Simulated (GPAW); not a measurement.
Computed results, one entry a study.

```xyz
8
Lattice="2.733 1.578 4.661 -2.733 1.578 4.661 0.000 -3.156 4.661" Properties=species:S:1:pos:R:3 pbc="T T T" subject="Near-edge structure at the F K edge of ZrCoF6 (R-3)" method="X-ray absorption from dipole matrix elements to empty bands, plane-wave PAW LDA+U (and 1 further level or step)" program="GPAW 26.7.0" settings_of_one_run="Hubbard u Co: 3.3 eV, absorber element F, edge K, core hole FCH, cutoff 500 eV, 4×4×4 k-mesh, smearing width 0.02 eV, collinear spin, charge keyword 0 e, hole distance 5.466 Å, k mesh spectrum 4×4×4, empty bands 85, core width tabulated 0.2089 eV, starting moments 0 3 0 0 0 0 0 0 μB" cost="9 runs, 8.6 min in all on 4 MPI ranks of Intel Xeon 6975P-C (Granite Rapids), shared host (the runs of this entry)" notes="The holes are only 5.5 Å apart, so the shape is probably not converged with cell size; no larger cell was run here. The mesh is coarse (0.40 Å⁻¹ between points), so small maxima may be mesh ripples. The structure is a published determination, not relaxed." absorber_and_edge="F K, atom 3 of the ground-state input (counted from 1)" surroundings="1 Zr at 2.01 Å and 1 Co at 2.02 Å (bent, 154°, site symmetry 1)" highest_intensity_below_16_ev="4.7 eV above the zero, height 2.01" photon_energy_of_the_zero_spin_polarised_hole_raw="679.5 eV (LDA puts this hole about 5 eV below PBE, itself good to a few eV)"
Zr    0.000    0.000    6.991
Co    0.000    0.000    0.000
F    -1.593    0.399    5.835
F     0.451   -1.579    5.835
F     1.142    1.180    5.835
F     1.593   -0.399    8.147
F    -0.451    1.579    8.147
F    -1.142   -1.180    8.147
```

[Logs are printed without paths, hosts, clocks, repeated set-up lines and the standing remarks that a program may print on its own settings, such as how far it seeks lower states.]

[Hosts, paths, dates, database ids (printed as entryN), source tags and the programs' standing remarks are cut or masked in the printed files.]

[Lists of maxima count a maximum above −3 eV only where it reaches 4 % of the highest in the window and stands out from its surroundings by 2 % of it (1.5 % where it reaches 55 %); shoulders and weaker maxima are passed over, and of the rest the first, up to two pre-edge ones and the few strongest are named.]
